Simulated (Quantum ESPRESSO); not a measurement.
## How Li2O (Fm-3m) screens a charge (Quantum ESPRESSO)

Aim: the relaxed cell of Li2O (Fm-3m) and its electronic and static dielectric tensors, which screen a charged defect from its periodic copies.

Program: Quantum ESPRESSO 7.5. Level of theory: Quantum ESPRESSO plane-wave DFT, PBEsol, GBRV 1.5 PBEsol potentials. Results are calculated unless marked as measured.

### Step 1. The starting structure

Symmetry: Fm-3m, No. 225, cubic system. The conventional cell has a = 4.654 Å, b = 4.654 Å, c = 4.654 Å, α = 90.00°, β = 90.00°, γ = 90.00°. Li has 4 O at 2.02 Å nearest. Nearest to O lie 8 Li at 2.02 Å. Farther neighbours and most contacts between anions are not listed.

### Step 2. Relaxing cell and atoms

Linear response needs a structure at rest, so cell and atoms are relaxed first, and a last SCF run takes the basis of the final cell.

Input file pw.in:

```
&CONTROL
  calculation = 'vc-relax'
  prefix = 'pwscf'
  outdir = './tmp'
  pseudo_dir = './pseudo'
  tprnfor = .true.
  tstress = .true.
  disk_io = 'low'
  nstep = 70
  forc_conv_thr = 0.00019
  etot_conv_thr = 0.0001
/
&SYSTEM
  ibrav = 0
  nat = 3
  ntyp = 2
  ecutwfc = 40
  ecutrho = 324
  nbnd = 10
  occupations = 'fixed'
/
&ELECTRONS
  conv_thr = 3d-09
  electron_maxstep = 100
  mixing_beta = 0.5
/
&IONS
  ion_dynamics = 'bfgs'
/
&CELL
  press_conv_thr = 0.3
/
ATOMIC_SPECIES
Li     6.9400 li_pbesol_v1.4.uspp.F.UPF
O     15.9990 o_pbesol_v1.2.uspp.F.UPF
CELL_PARAMETERS angstrom
   0.0000000000    2.3268544000    2.3268544000
   2.3268544000    0.0000000000    2.3268544000
   2.3268544000    2.3268544000    0.0000000000
ATOMIC_POSITIONS crystal
Li     0.7500000000    0.7500000000    0.7500000000
Li     0.2500000000    0.2500000000    0.2500000000
O      0.0000000000    0.0000000000    0.0000000000
K_POINTS automatic
10 10 10 0 0 0
```

Launch:

```sh
$ OMP_NUM_THREADS=1 mpirun -n 4 pw.x -nk 4 -in pw.in > pw.out
```

Output:

```text
[shortened: banners, details of potentials and solvers, and blank lines are left out]
     Message from routine setup:
     using ibrav=0 with symmetry is DISCOURAGED, use correct ibrav instead
     K-points division:     npool     =       4
     G-vector sticks info
     bravais-lattice index     =            0
     lattice parameter (alat)  =       6.2185  a.u.
     unit-cell volume          =     170.0334 (a.u.)^3
     number of atoms/cell      =            3
     number of atomic types    =            2
     number of electrons       =        12.00
     number of Kohn-Sham states=           10
     kinetic-energy cutoff     =      40.0000  Ry
     charge density cutoff     =     324.0000  Ry
     scf convergence threshold =      3.0E-09
     mixing beta               =       0.5000
     number of iterations used =            8  plain     mixing
     energy convergence thresh.=      1.0E-04
     force convergence thresh. =      1.9E-04
     press convergence thresh. =      3.0E-01
     Exchange-correlation= SLA  PW   PSX  PSC
                           (   1   4  10   8   0   0   0)
     nstep                     =           70
     crystal axes: (cart. coord. in units of alat)
               a(1) = (   0.000000   0.707107   0.707107 )
               a(2) = (   0.707107   0.000000   0.707107 )
               a(3) = (   0.707107   0.707107   0.000000 )
     PseudoPot. # 1 for Li read from file:
     li_pbesol_v1.4.uspp.F.UPF
     Pseudo is Ultrasoft, Zval =  3.0
     PseudoPot. # 2 for O  read from file:
     o_pbesol_v1.2.uspp.F.UPF
     Pseudo is Ultrasoft + core correction, Zval =  6.0
[...]
atomic species   valence    mass     pseudopotential
     Li                3.00     6.94000     Li( 1.00)
     O                 6.00    15.99900     O ( 1.00)
     48 Sym. Ops., with inversion, found
     site n.     atom                  positions (alat units)
         1        Li     tau(   1) = (   1.0606602   1.0606602   1.0606602  )
         2        Li     tau(   2) = (   0.3535534   0.3535534   0.3535534  )
[...]
number of k points=    47
                       cart. coord. in units 2pi/alat
        k(    1) = (   0.0000000   0.0000000   0.0000000), wk =   0.0020000
        k(    2) = (   0.0707107   0.0707107  -0.0707107), wk =   0.0160000
[...]
Dense  grid:    16625 G-vectors     FFT dimensions: (  36,  36,  36)
     Smooth grid:     5817 G-vectors     FFT dimensions: (  25,  25,  25)
     starting charge      11.0984, renormalised to      12.0000
     Self-consistent Calculation
     iteration #  1     ecut=    40.00 Ry     beta= 0.50
     total energy              =     -61.23949207 Ry
     estimated scf accuracy    <       0.09672480 Ry
     iteration #  2     ecut=    40.00 Ry     beta= 0.50
[...]
total energy              =     -61.23246325 Ry
     estimated scf accuracy    <          7.4E-09 Ry
     iteration # 10     ecut=    40.00 Ry     beta= 0.50
[...]
k = 0.0000 0.0000 0.0000 (   725 PWs)   bands (ev):
   -39.8022 -39.4774 -12.7490   2.5229   2.5229   2.5229   7.5361  14.2408
    14.2408  14.2408
          k = 0.0707 0.0707-0.0707 (   728 PWs)   bands (ev):
   -39.7930 -39.4842 -12.7300   2.1814   2.4763   2.4763   7.8152  14.2498
    14.3829  14.3829
     [... the bands of further k-points are left out ...]
     highest occupied, lowest unoccupied level (ev):     2.5229    7.3271
!    total energy              =     -61.23246325 Ry
     estimated scf accuracy    <          3.8E-10 Ry
[...]
convergence has been achieved in  10 iterations
     Forces acting on atoms (cartesian axes, Ry/au):
     atom    1 type  1   force =    -0.00000000    0.00000000    0.00000000
     atom    2 type  1   force =     0.00000000    0.00000000    0.00000000
[...]
Total force =     0.000000     Total SCF correction =     0.000000
          total   stress  (Ry/bohr**3)                   (kbar)     P=      -35.65
  -0.00024233  -0.00000000  -0.00000000          -35.65       -0.00       -0.00
  -0.00000000  -0.00024233  -0.00000000           -0.00      -35.65       -0.00
[...]
number of scf cycles    =   1
     number of bfgs steps    =   0
     enthalpy           new  =     -61.2324632512 Ry
     new trust radius        =       0.0157997798 bohr
[...]
new unit-cell volume =    166.96172 a.u.^3 (    24.74117 Ang^3 )
[...]
CELL_PARAMETERS (angstrom)
  -0.000000000   2.312757516   2.312757516
   2.312757516  -0.000000000   2.312757516
[...]
ATOMIC_POSITIONS (crystal)
Li               0.7500000000        0.7500000000        0.7500000000
Li               0.2500000000        0.2500000000        0.2500000000
[...]
Self-consistent Calculation
[...]
k = 0.0000 0.0000 0.0000 (   725 PWs)   bands (ev):
[...]
k = 0.0718 0.0718-0.0718 (   728 PWs)   bands (ev):
[...]
[... the bands of further k-points are left out ...]
     highest occupied, lowest unoccupied level (ev):     2.8292    7.7187
!    total energy              =     -61.23344079 Ry
[...]
convergence has been achieved in   6 iterations
     Forces acting on atoms (cartesian axes, Ry/au):
[...]
Total force =     0.000000     Total SCF correction =     0.000000
          total   stress  (Ry/bohr**3)                   (kbar)     P=       -0.79
[...]
number of scf cycles    =   3
     number of bfgs steps    =   2
     enthalpy           old  =     -61.2330736048 Ry
     enthalpy           new  =     -61.2334407885 Ry
     CASE: enthalpy          _new < enthalpy          _old
     new trust radius        =       0.0008344484 bohr
[...]
new unit-cell volume =    162.26444 a.u.^3 (    24.04511 Ang^3 )
[...]
CELL_PARAMETERS (angstrom)
[...]
ATOMIC_POSITIONS (crystal)
[...]
Self-consistent Calculation
[...]
End of self-consistent calculation
          k = 0.0000 0.0000 0.0000 (   701 PWs)   bands (ev):
   -39.4003 -39.0233 -12.5100   2.8360   2.8360   2.8360   8.1909  14.8169
    14.8169  14.8169
          k = 0.0718 0.0718-0.0718 (   697 PWs)   bands (ev):
   -39.3895 -39.0311 -12.4909   2.4839   2.7865   2.7865   8.4659  14.8465
    14.9669  14.9669
     [... the bands of further k-points are left out ...]
     highest occupied, lowest unoccupied level (ev):     2.8360    7.7272
!    total energy              =     -61.23343354 Ry
[...]
The total energy is the sum of the following terms:
     one-electron contribution =     -24.67096654 Ry
     hartree contribution      =      15.04340835 Ry
     xc contribution           =     -14.07648072 Ry
     ewald contribution        =     -37.52939463 Ry
     convergence has been achieved in  18 iterations
     Forces acting on atoms (cartesian axes, Ry/au):
     atom    1 type  1   force =     0.00000000   -0.00000000   -0.00000000
     atom    2 type  1   force =    -0.00000000    0.00000000   -0.00000000
[...]
Total force =     0.000000     Total SCF correction =     0.000000
          total   stress  (Ry/bohr**3)                   (kbar)     P=       -0.23
  -0.00000153   0.00000000   0.00000000           -0.23        0.00        0.00
   0.00000000  -0.00000153   0.00000000            0.00       -0.23        0.00
[...]
JOB DONE.
```

Elapsed: 9.2 s, on 4 MPI ranks of Arm Neoverse V1, shared host; peak memory 0.24 GiB.

The volume goes from 25.20 to 24.05 Å³, a change of -4.6 %.

### Step 3. Response to a field and to displacements

After an SCF run on the relaxed cell, ph.x solves the response to a uniform field (electronic tensor, Born charges) and to each displacement at the zone centre; dynmat.x imposes the sum rule and adds the polar modes' share, which gives the static tensor.

Input file pw.in:

```
&CONTROL
  calculation = 'scf'
  prefix = 'pwscf'
  outdir = './tmp'
  pseudo_dir = './pseudo'
  tprnfor = .true.
  disk_io = 'low'
/
&SYSTEM
  ibrav = 0
  nat = 3
  ntyp = 2
  ecutwfc = 40
  ecutrho = 324
  nbnd = 10
  occupations = 'fixed'
/
&ELECTRONS
  conv_thr = 3d-09
  electron_maxstep = 100
  mixing_beta = 0.5
/
ATOMIC_SPECIES
Li     6.9400 li_pbesol_v1.4.uspp.F.UPF
O     15.9990 o_pbesol_v1.2.uspp.F.UPF
CELL_PARAMETERS angstrom
   0.0000000000    2.2908619744    2.2908619744
   2.2908619744    0.0000000000    2.2908619744
   2.2908619744    2.2908619744    0.0000000000
ATOMIC_POSITIONS crystal
Li     0.7500000000    0.7500000000    0.7500000000
Li     0.2500000000    0.2500000000    0.2500000000
O      0.0000000000    0.0000000000    0.0000000000
K_POINTS automatic
8 8 8 0 0 0
```

Input file ph.in:

```
dielectric tensors
&INPUTPH
  prefix = 'pwscf'
  outdir = './tmp'
  tr2_ph = 1d-15
  epsil = .true.
  trans = .true.
  fildyn = 'dyn'
  alpha_mix(1) = 0.5
/
0.0 0.0 0.0
```

Input file dynmat.in:

```
&INPUT
  fildyn = 'dyn'
  asr = 'crystal'
  lperm = .true.
/
```

Launch:

```sh
$ OMP_NUM_THREADS=1 mpirun -n 4 pw.x -nk 4 -in pw.in > pw.out
$ OMP_NUM_THREADS=1 mpirun -n 4 ph.x -nk 4 -in ph.in > ph.out
$ OMP_NUM_THREADS=1 dynmat.x -in dynmat.in > dynmat.out
```

Output:

```text
[shortened: banners, details of potentials and solvers, and blank lines are left out]
[banner, memory and clock lines left out]
     ./tmp/pwscf.save/
     IMPORTANT: XC functional enforced from input :
     Exchange-correlation= PBESOL
                           (   1   4  10   8   0   0   0)
     Any further DFT definition will be discarded
     Please, verify this is what you really want
     G-vector sticks info
     Number and degeneracy of irreps per q-point
       N         xq(1)         xq(2)         xq(3)   N irreps
       1   0.000000000   0.000000000   0.000000000       3
        3   3   3
     Calculation of q =    0.0000000   0.0000000   0.0000000
     dielectric tensors
     bravais-lattice index     =            0
     lattice parameter (alat)  =       6.1223  a.u.
     unit-cell volume          =     162.2644 (a.u.)^3
     number of atoms/cell      =            3
     number of atomic types    =            2
     kinetic-energy cut-off    =      40.0000  Ry
     charge density cut-off    =     324.0000  Ry
     convergence threshold     =      1.0E-15
     beta                      =       0.5000
     number of iterations used =            4
     Exchange-correlation= PBESOL
                           (   1   4  10   8   0   0   0)
     crystal axes: (cart. coord. in units of alat)
               a(1) = (  0.0000  0.7071  0.7071 )
               a(2) = (  0.7071  0.0000  0.7071 )
               a(3) = (  0.7071  0.7071  0.0000 )
     Atoms inside the unit cell:
     site n.  atom      mass           positions (alat units)
        1  Li      6.9400   tau(    1) = (    1.06066    1.06066    1.06066  )
        2  Li      6.9400   tau(    2) = (    0.35355    0.35355    0.35355  )
        3  O      15.9990   tau(    3) = (    0.00000    0.00000    0.00000  )
     Computing dynamical matrix for
                    q = (   0.0000000   0.0000000   0.0000000 )
     49 Sym.Ops. (with q -> -q+G )
     G cutoff =  307.6174  (  16049 G-vectors)     FFT grid: ( 36, 36, 36)
     G cutoff =  151.9098  (   5577 G-vectors)  smooth grid: ( 25, 25, 25)
     number of k points=    29
                       cart. coord. in units 2pi/alat
        k(    1) = (   0.0000000   0.0000000   0.0000000), wk =   0.0039062
        k(    2) = (   0.0883883   0.0883883  -0.0883883), wk =   0.0312500
[...]
PseudoPot. # 1 for Li read from file:
     li_pbesol_v1.4.uspp.F.UPF
     Pseudo is Ultrasoft, Zval =  3.0
     PseudoPot. # 2 for O  read from file:
     o_pbesol_v1.2.uspp.F.UPF
     Pseudo is Ultrasoft + core correction, Zval =  6.0
[...]
Mode symmetry, O_h (m-3m)  point group:
     Electric field:
     Dielectric constant
     Born effective charges as d Force / d E
     Atomic displacements:
     There are    3 irreducible representations
     Representation     1      3 modes -  To be done
     Representation     2      3 modes -  To be done
     Representation     3      3 modes -  To be done
     Alpha used in Ewald sum =   2.8000
     Electric Fields Calculation
      thresh= 1.000E-02 alpha_mix =  0.500 |ddv_scf|^2 =  3.531E-08
      thresh= 1.879E-05 alpha_mix =  0.500 |ddv_scf|^2 =  5.179E-09
      thresh= 7.196E-06 alpha_mix =  0.500 |ddv_scf|^2 =  2.277E-10
      thresh= 1.509E-06 alpha_mix =  0.500 |ddv_scf|^2 =  1.241E-12
      thresh= 1.114E-07 alpha_mix =  0.500 |ddv_scf|^2 =  1.466E-14
      thresh= 1.211E-08 alpha_mix =  0.500 |ddv_scf|^2 =  3.173E-16
     End of electric fields calculation
          Dielectric constant in cartesian axis
          (       2.939619440      -0.000000000      -0.000000000 )
          (      -0.000000000       2.939619440      -0.000000000 )
          (      -0.000000000      -0.000000000       2.939619440 )
          Effective charges (d Force / dE) in cartesian axis without acoustic sum rule applied (asr)
           atom    1  Li    Mean Z*:        0.89804
      Ex  (        0.89804        0.00000       -0.00000 )
      Ey  (        0.00000        0.89804        0.00000 )
[...]
0.00175        0.00000       -0.00000
              0.00000        0.00175       -0.00000
[...]
Effective charges (d Force / dE) in cartesian axis with asr applied:
           atom    1  Li    Mean Z*:        0.89746
      E*x (        0.89746       -0.00000        0.00000 )
      E*y (        0.00000        0.89746        0.00000 )
      E*z (        0.00000        0.00000        0.89746 )
           atom    2  Li    Mean Z*:        0.89746
      E*x (        0.89746       -0.00000        0.00000 )
      E*y (        0.00000        0.89746        0.00000 )
      E*z (        0.00000        0.00000        0.89746 )
           atom    3  O     Mean Z*:       -1.79491
      E*x (       -1.79491        0.00000       -0.00000 )
      E*y (       -0.00000       -1.79491       -0.00000 )
      E*z (       -0.00000       -0.00000       -1.79491 )
     Representation #   1 modes #   1   2   3
     Self-consistent Calculation
[...]
Self-consistent Calculation
      thresh= 1.000E-02 alpha_mix =  0.500 |ddv_scf|^2 =  1.121E-07
      thresh= 3.349E-05 alpha_mix =  0.500 |ddv_scf|^2 =  2.160E-08
      thresh= 1.470E-05 alpha_mix =  0.500 |ddv_scf|^2 =  1.175E-10
      thresh= 1.084E-06 alpha_mix =  0.500 |ddv_scf|^2 =  3.221E-12
      thresh= 1.795E-07 alpha_mix =  0.500 |ddv_scf|^2 =  3.992E-14
      thresh= 1.998E-08 alpha_mix =  0.500 |ddv_scf|^2 =  1.564E-15
      thresh= 3.954E-09 alpha_mix =  0.500 |ddv_scf|^2 =  1.186E-17
     End of self-consistent calculation
     Convergence has been achieved
     Number of q in the star =    1
     List of q in the star:
          1   0.000000000   0.000000000   0.000000000
          Dielectric constant in cartesian axis
          (       2.939619440      -0.000000000      -0.000000000 )
          (      -0.000000000       2.939619440      -0.000000000 )
          (      -0.000000000      -0.000000000       2.939619440 )
          Effective charges (d Force / dE) in cartesian axis without acoustic sum rule applied (asr)
           atom    1  Li    Mean Z*:        0.89804
      Ex  (        0.89804        0.00000       -0.00000 )
      Ey  (        0.00000        0.89804        0.00000 )
      Ez  (       -0.00000        0.00000        0.89804 )
           atom    2  Li    Mean Z*:        0.89804
      Ex  (        0.89804        0.00000        0.00000 )
      Ey  (        0.00000        0.89804        0.00000 )
      Ez  (        0.00000        0.00000        0.89804 )
           atom    3  O     Mean Z*:       -1.79433
      Ex  (       -1.79433        0.00000       -0.00000 )
      Ey  (       -0.00000       -1.79433       -0.00000 )
      Ez  (       -0.00000       -0.00000       -1.79433 )
          Effective charges Sum: Mean:        0.00175
              0.00175        0.00000       -0.00000
              0.00000        0.00175       -0.00000
[...]
Effective charges (d Force / dE) in cartesian axis with asr applied:
           atom    1  Li    Mean Z*:        0.89746
      E*x (        0.89746       -0.00000        0.00000 )
      E*y (        0.00000        0.89746        0.00000 )
      E*z (        0.00000        0.00000        0.89746 )
           atom    2  Li    Mean Z*:        0.89746
      E*x (        0.89746       -0.00000        0.00000 )
      E*y (        0.00000        0.89746        0.00000 )
      E*z (        0.00000        0.00000        0.89746 )
           atom    3  O     Mean Z*:       -1.79491
      E*x (       -1.79491        0.00000       -0.00000 )
      E*y (       -0.00000       -1.79491       -0.00000 )
      E*z (       -0.00000       -0.00000       -1.79491 )
     Diagonalizing the dynamical matrix
     q = (    0.000000000   0.000000000   0.000000000 )
 **************************************************************************
     freq (    1) =      -0.892021 [THz] =     -29.754628 [cm-1]
     freq (    2) =      -0.892021 [THz] =     -29.754628 [cm-1]
     freq (    3) =      -0.892021 [THz] =     -29.754628 [cm-1]
     freq (    4) =      13.307085 [THz] =     443.876584 [cm-1]
     freq (    5) =      13.307085 [THz] =     443.876584 [cm-1]
     freq (    6) =      13.307085 [THz] =     443.876584 [cm-1]
     freq (    7) =      16.005744 [THz] =     533.894165 [cm-1]
     freq (    8) =      16.005744 [THz] =     533.894165 [cm-1]
     freq (    9) =      16.005744 [THz] =     533.894165 [cm-1]
 **************************************************************************
     Mode symmetry, O_h (m-3m)  point group:
     freq (   1-   3) =        -29.8  [cm-1]   --> T_1u G_15  G_4- I
     freq (   4-   6) =        443.9  [cm-1]   --> T_1u G_15  G_4- I
     freq (   7-   9) =        533.9  [cm-1]   --> T_2g G_25' G_5+ R
     INITIALIZATION:
     DIELECTRIC CONSTANT AND EFFECTIVE CHARGES:
     DYNAMICAL MATRIX:
      Additional routines
```

Elapsed: 28 s, on 4 MPI ranks; peak memory 0.26 GiB.

dynmat.x ends with

```
# mode   [cm-1]    [THz]      IR
    1     -0.00   -0.0000    0.0000
    2     -0.00   -0.0000    0.0000
    3      0.00    0.0000    0.0000
    4    444.66   13.3306   10.0009
    5    444.66   13.3306   10.0009
    6    444.66   13.3306   10.0009
    7    533.89   16.0057    0.0000
    8    533.89   16.0057    0.0000
    9    533.89   16.0057    0.0000

Electronic dielectric permittivity tensor (relative, adimensional)
         2.939619   -0.000000   -0.000000
        -0.000000    2.939619   -0.000000
        -0.000000   -0.000000    2.939619

 ... with zone-center polar mode contributions
         7.426130   -0.000000    0.000000
        -0.000000    7.426130   -0.000000
         0.000000   -0.000000    7.426130
```

Electronic dielectric tensor:

```
2.94 0.00 0.00
0.00 2.94 0.00
0.00 0.00 2.94
```

Static dielectric tensor:

```
7.43 0.00 0.00
0.00 7.43 0.00
0.00 0.00 7.43
```

Optical modes at the zone centre without the long-range field (cm⁻¹): 445, 445, 445, 534, 534, 534.

### Step 4. What came out

```json
{"electronic dielectric constant, mean": "2.94", "static dielectric constant, mean": "7.43", "lowest optical mode": "445 cm⁻¹", "highest optical mode without the long-range field": "534 cm⁻¹"}
```

What this shows: The electrons alone screen by 2.94 on average and the ions raise this to 7.43, so the ions give 60 % of the static constant. All optical modes are real, so the cell is stable against zone-centre distortions; other wavevectors weren't tested. Before the sum rule the lowest modes stood at -30 cm⁻¹, a measure of the numerical error of soft modes. A semilocal functional tends to give too large an electronic constant, the mesh wasn't converged for it, and all is harmonic and at 0 K.

[Logs are printed without paths, hosts, clocks, repeated set-up lines and the standing remarks that a program may print on its own settings, such as how far it seeks lower states.]

[Hosts, paths, dates, database ids (printed as entryN), source tags and the programs' standing remarks are cut or masked in the printed files.]
